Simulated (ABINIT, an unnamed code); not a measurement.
# Quasiparticle gap of Sr3BiN (Pm-3m) in ABINIT, part 3 of 3

How does a plane-wave GW calculation on Sr3BiN (Pm-3m) run from the first input to the gap?

ABINIT 10.8.3; LDA and many-body steps on it, plane waves. Known limits of the many-body steps: not at the basis limit; model gap, bands may invert with spin-orbit coupling; screening runs away on this mesh; no spin-orbit coupling; coarse k mesh.

So far. Step 4 (Empty states on the mesh, 2×2×2 mesh, 501 bands): On this mesh the gap is 0.259 eV. Step 5 (Screening, 2×2×2 mesh, 457 bands, screening to 217.7 eV): Local fields lower ε∞ by 13 %. The value itself is an artefact of the mesh, where one narrow direct gap carries too much weight.

### Step 6. Self-energy, 2×2×2 mesh, 457 bands, screening to 217.7 eV

The self-energy is evaluated for the states that the input lists, and the levels follow from it, in one-shot runs by the linearised quasiparticle equation.

This step: G0W0 on LDA, plane waves, norm-conserving pseudopotentials.

run.abi

```
acell 3*1.0 Angstrom
rprim 
  5.234939930000 0.000000000000 0.000000000000
  0.000000000000 5.234939930000 0.000000000000
  0.000000000000 0.000000000000 5.234939930000
ntypat 3
znucl 38 83 7
natom 5
typat 1 1 1 2 3
xred 
  0.500000000000 0.500000000000 0.000000000000
  0.000000000000 0.500000000000 0.500000000000
  0.500000000000 0.000000000000 0.500000000000
  0.000000000000 0.000000000000 0.000000000000
  0.500000000000 0.500000000000 0.500000000000
pp_dirpath "pseudos"
pseudos "Sr.upf, Bi.upf, N.upf"
ecut 36
ngkpt 2 2 2
nshiftk 1
shiftk 0 0 0
kptopt 1
chksymbreak 0
istwfk *1
occopt 1
irdwfk 1
optdriver 4
nband 457
gwcalctyp 0
ecutsigx 36
symsigma 1
nkptgw 1
kptgw 
  0.0000000000 0.0000000000 0.0000000000
bdgw 
  27 31
ecuteps 8
irdscr 1
ppmodel 1
indata_prefix "in"
outdata_prefix "out"
tmpdata_prefix "tmp"
```

Launch:

```console
$ OMP_NUM_THREADS=1 mpirun -n 8 abinit run.abi > log
```

Numbers of over 12 decimals in the logs are rounded to 6 here.

What it wrote:

```text
.Version 10.8.3 of ABINIT. v10.8.2 released Aug 2026.

 Symmetries : space group Pm -3 m (#221); Bravais cP (primitive cubic)
[... echo of the input left out ...]
== DATASET  1 ==================================================================
-   mpi_nproc: 8, omp_nthreads: 1 (-1 if OMP is not activated)

--- !DatasetInfo
iteration_state: {dtset: 1, }
dimensions: {natom: 5, nkpt: 4, mband: 457, nsppol: 1, nspinor: 1, nspden: 1, mpw: 10026, }
cutoff_energies: {ecut:  36.0, pawecutdg:  -1.0, }
electrons: {nelect:   5.80000000E+01, charge:   0.00000000E+00, occopt:   1.00000000E+00, tsmear:   1.00000000E-02, }

 SIGMA: Calculation of the GW corrections

 Based on a program developped by R.W. Godby, V. Olevano, G. Onida, and L. Reining.
 Incorporated in ABINIT by V. Olevano, G.-M. Rignanese, and M. Torrent.
.Using double precision arithmetic ; gwpc =  8

[... cell and pseudopotentials left out ...]
--------------------------------------------------------------------------------

 ==== K-mesh for the wavefunctions ====
 Number of points in the irreducible wedge :     4
[... list of points left out ...]
 Together with 48 symmetry operations and time-reversal symmetry
 yields     8 points in the full Brillouin Zone.

 ==== Q-mesh for screening function ====
 Number of points in the irreducible wedge :     4
[... list of points left out ...]
 Together with 48 symmetry operations and time-reversal symmetry
 yields     8 points in the full Brillouin Zone.

 vcoul_init : cutoff-mode = AUXILIARY_FUNCTION
 q-points for optical limit:   1
     1)      0.000010    0.000020    0.000030
 setmesh: FFT mesh size selected  =    54x   54x   54
          total number of points  =       157464

 Number of electrons calculated from density =   58.0000; Expected =   58.0000
 average of density, n =  0.059910
 r_s =    1.5854
 omega_plasma =   23.6104 [eV]

 === KS Band Gaps ===
  >>>> For spin  1
   Minimum direct gap =   0.2585 [eV], located at k-point      :   0.0000  0.0000  0.0000
   Fundamental gap    =   0.2585 [eV], Top of valence bands at :   0.0000  0.0000  0.0000
                                       Bottom of conduction at :   0.0000  0.0000  0.0000
 SIGMA fundamental parameters:
 PLASMON POLE MODEL  1
 number of plane-waves for SigmaX                 9939
 number of plane-waves for SigmaC and W           1021
 number of plane-waves for wavefunctions          9939
 number of bands                                   457
 number of independent spin polarizations            1
 number of spinorial components                      1
 number of k-points in IBZ                           4
 number of q-points in IBZ                           4
 number of symmetry operations                      48
 number of k-points in BZ                            8
 number of q-points in BZ                            8
 number of frequencies for dSigma/dE                 9
 frequency step for dSigma/dE [eV]                0.25
 number of omega for Sigma on real axis              0
 max omega for Sigma on real axis  [eV]           0.00
 zcut for avoiding poles [eV]                     0.10

 EPSILON^-1 parameters (SCR file):
 dimension of the eps^-1 matrix on file           1021
 dimension of the eps^-1 matrix used              1021
 number of plane-waves for wavefunctions          9939
 number of bands                                   457
 number of q-points in IBZ                           4
 number of frequencies                               2
 number of real frequencies                          1
 number of imag frequencies                          1

 matrix elements of self-energy operator (all in [eV])

 Perturbative Calculation

--- !SelfEnergy_ee
iteration_state: {dtset: 1, }
kpoint     : [   0.000,    0.000,    0.000, ]
spin       : 1
KS_gap     :    0.259
QP_gap     :    0.616
Delta_QP_KS:    0.358
data: !SigmaeeData |
     Band     E0 <VxcDFT>   SigX SigC(E0)      Z dSigC/dE  Sig(E)    E-E0       E
       27   6.971 -14.528 -17.047   2.437   0.752  -0.330 -14.589  -0.061   6.909
       28   6.971 -14.528 -17.047   2.437   0.752  -0.330 -14.589  -0.061   6.909
       29   6.971 -14.528 -17.047   2.437   0.752  -0.330 -14.589  -0.061   6.909
       30   7.229  -8.597  -4.130  -4.099   0.806  -0.240  -8.301   0.296   7.526
       31   7.229  -8.597  -4.130  -4.099   0.806  -0.240  -8.301   0.296   7.526

== END DATASET(S) ==============================================================
================================================================================

 -outvars: echo values of variables after computation  --------
           etotal      0.0000000000E+00
            nband         457
             nkpt           4
          spgroup         221
 [... the other variables as echoed above ...]

 Calculation completed.
```

This step gave:

```
G0W0 gap on the points computed              : 0.617 eV
starting gap on the mesh                     : 0.2585 eV
k of the valence top                         : 0, 0, 0
k of the conduction bottom                   : 0, 0, 0
Z at the valence top                         : 0.752
Z at the conduction bottom                   : 0.806
least direct G0W0 gap on the computed points : 0.617 eV
```

The gap on the mesh goes from 0.26 eV to 0.62 eV, a correction of +0.36 eV.

Limits: finite bands, cutoff and mesh; model gap, bands may invert with spin-orbit coupling; no spin-orbit coupling; coarse k mesh. v1 is the top filled band, c1 the lowest empty one. Levels before and after the correction, in eV, zero at the valence-band top of each column:

|  | conduction bottom | valence top |
| --- | --- | --- |
| Kohn-Sham | 0.26 | 0.00 |
| G0W0 | 0.62 | 0.00 |

|  | level | energy (eV) |
| --- | --- | --- |
| Kohn-Sham | Γ v3-v1 | 0.000 |
| Kohn-Sham | Γ c1-c2 | 0.259 |
| G0W0 | Γ v3-v1 | 0.000 |
| G0W0 | Γ c1-c2 | 0.617 |

### Step 8. Outcome

```json
{
  "LDA gap": "0.26 eV, direct",
  "G0W0 gap on the mesh": "0.62 eV",
  "GW settings": "2×2×2 mesh, 457 bands, screening to 217.7 eV, Godby-Needs plasmon pole",
  "known limits": "not at the basis limit; model gap, bands may invert with spin-orbit coupling; screening runs away on this mesh; no spin-orbit coupling; coarse k mesh"
}
```

In words: G0W0 moves the gap on the mesh from 0.26 eV to 0.62 eV (+0.36 eV), with Z of 0.75 and 0.81 at the edges. Local fields lower the RPA ε∞ on this mesh from 877.48 to 764.19; a Γ-centred mesh this coarse tends to raise both, most where the direct gap is narrow, while a short band sum lowers them. Only 1 of the mesh's irreducible points was corrected, so a valley elsewhere could overtake. The dearest step here is «empty states on the mesh». Bands and cutoff are finite, so the gap is not at the basis limit. The miss can reach some tenths of an eV and take either sign; the mesh is an error of its own. In the G0W0 run levels were corrected at 1 k point alone, so a gap called «on the mesh» is the least over those, and an edge elsewhere would be missed. The 2×2×2 mesh is coarse for this cell, which bears on the long-range parts of exchange and screening. Where an edge is built on 6p states of lead, bismuth or thallium, scalar-relativistic gaps usually stand too wide, by a few tenths to over one eV. With atoms this heavy and so narrow a gap, spin-orbit coupling can invert the bands. These scalar-relativistic gaps are then model values, not to be set against experiment, and a spin-orbit change taken from DFT can't simply be added. On this mesh the RPA ε∞ passes 90, more than nearly any semiconductor shows; a coarse mesh does this where one point with a narrow direct gap carries much weight. The screening is then too strong, and the G0W0 gap should not be taken as the material's.

[Paths, hosts, dates, memory and timing lines, banners, echoed tables and standing remarks are left out of the program output.]

[Logs are printed without paths, hosts, clocks, repeated set-up lines and the standing remarks that a program may print on its own settings, such as how far it seeks lower states.]

[Runs of the session that timed out or met a known fault of the program may be left out.]

[Hosts, paths, dates, database ids (printed as entryN), source tags and the programs' standing remarks are cut or masked in the printed files.]

[G0W0 gaps are taken among the corrected bands and points alone; a level outside them can change the order at an edge.]

[Where the unnamed code stands beside ABINIT at settings called matched, ABINIT's density can come from a denser mesh and the files from another edition; pairs whose starting gaps differed by over 0.03 eV were left out, so agreement reads better than it is.]
